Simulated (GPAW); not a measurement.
# The Zn K excitation threshold of Al2ZnSe4 (I-4) under uniform strain

For each volume the threshold was computed as E(hole) − E(ground) plus the lowest empty eigenvalue of the hole cell (GPAW, LDA, 7-atom cell, total energies on 4×4×4 k points, the eigenvalue on 4×4×4, hole spin-paired). The values are raw, 31 eV above the value with the free atom's term for the hole's spin taken off; only their change is used. The threshold is the spectrum's zero, where absorption may be weak, not the visible edge.

| volume | ln(V/V₀) | threshold (eV) |
| --- | --- | --- |
| V × 1 | +0.00000 | 9672.500 |
| V × 1.03 | +0.02956 | ? |
| V × 1.06 | +0.05827 | 9672.220 |
| V × 1.09 | +0.08618 | 9672.098 |

Fit a straight line in ln(V/V₀), give its slope, and predict the threshold at V × 1.03.

The means of the given rows are x̄ = +0.04815 and Ē = 9672.273 eV. Σ(x − x̄)(E − Ē) = -0.01812 and Σ(x − x̄)² = 0.003867, so the slope is -4.69 eV, and the line passes the given rows within 0.005 eV. At x = +0.02956 it gives 9672.273 + (-4.69) × (-0.01859) = 9672.360 eV. The run gives 9672.354 eV, a miss of +0.006 eV over a total move of -0.402 eV. The slope is the clamped-ion volume deformation potential of the lowest empty level of the hole cell on this mesh (the hole may pull it below the band edge) against the Zn 1s level, with the hole's relaxation included: the threshold falls by 0.047 eV for 1 % of expansion. The charged cell's image error also scales with the cell's size and isn't taken out.

Measured cost of this study's runs, whether or not they are used above (GPAW, LDA, Al2ZnSe4, 7 atoms, cutoff 430 eV), all on 2 MPI ranks of Arm Neoverse V1, shared host:

| run | k-mesh | spectrum's k-mesh | empty bands | core hole | wall time |
| --- | --- | --- | --- | --- | --- |
| SCF | 5×5×5 | – | – | – | 44 s |
| core-level spectrum | 4×4×4 | 4×4×4 | 101 | FCH | 2.3 min |
| core-level spectrum | 4×4×4 | 4×4×4 | 104 | FCH | 4.5 min |
| core-level spectrum | 4×4×4 | 4×4×4 | 107 | FCH | 2.5 min |
| core-level spectrum | 4×4×4 | 4×4×4 | 110 | FCH | 4.9 min |

[Hosts, paths, dates, database ids (printed as entryN), source tags and the programs' standing remarks are cut or masked in the printed files.]

[Lists of maxima count a maximum above −3 eV only where it reaches 4 % of the highest in the window and stands out from its surroundings by 2 % of it (1.5 % where it reaches 55 %); shoulders and weaker maxima are passed over, and of the rest the first, up to two pre-edge ones and the few strongest are named.]
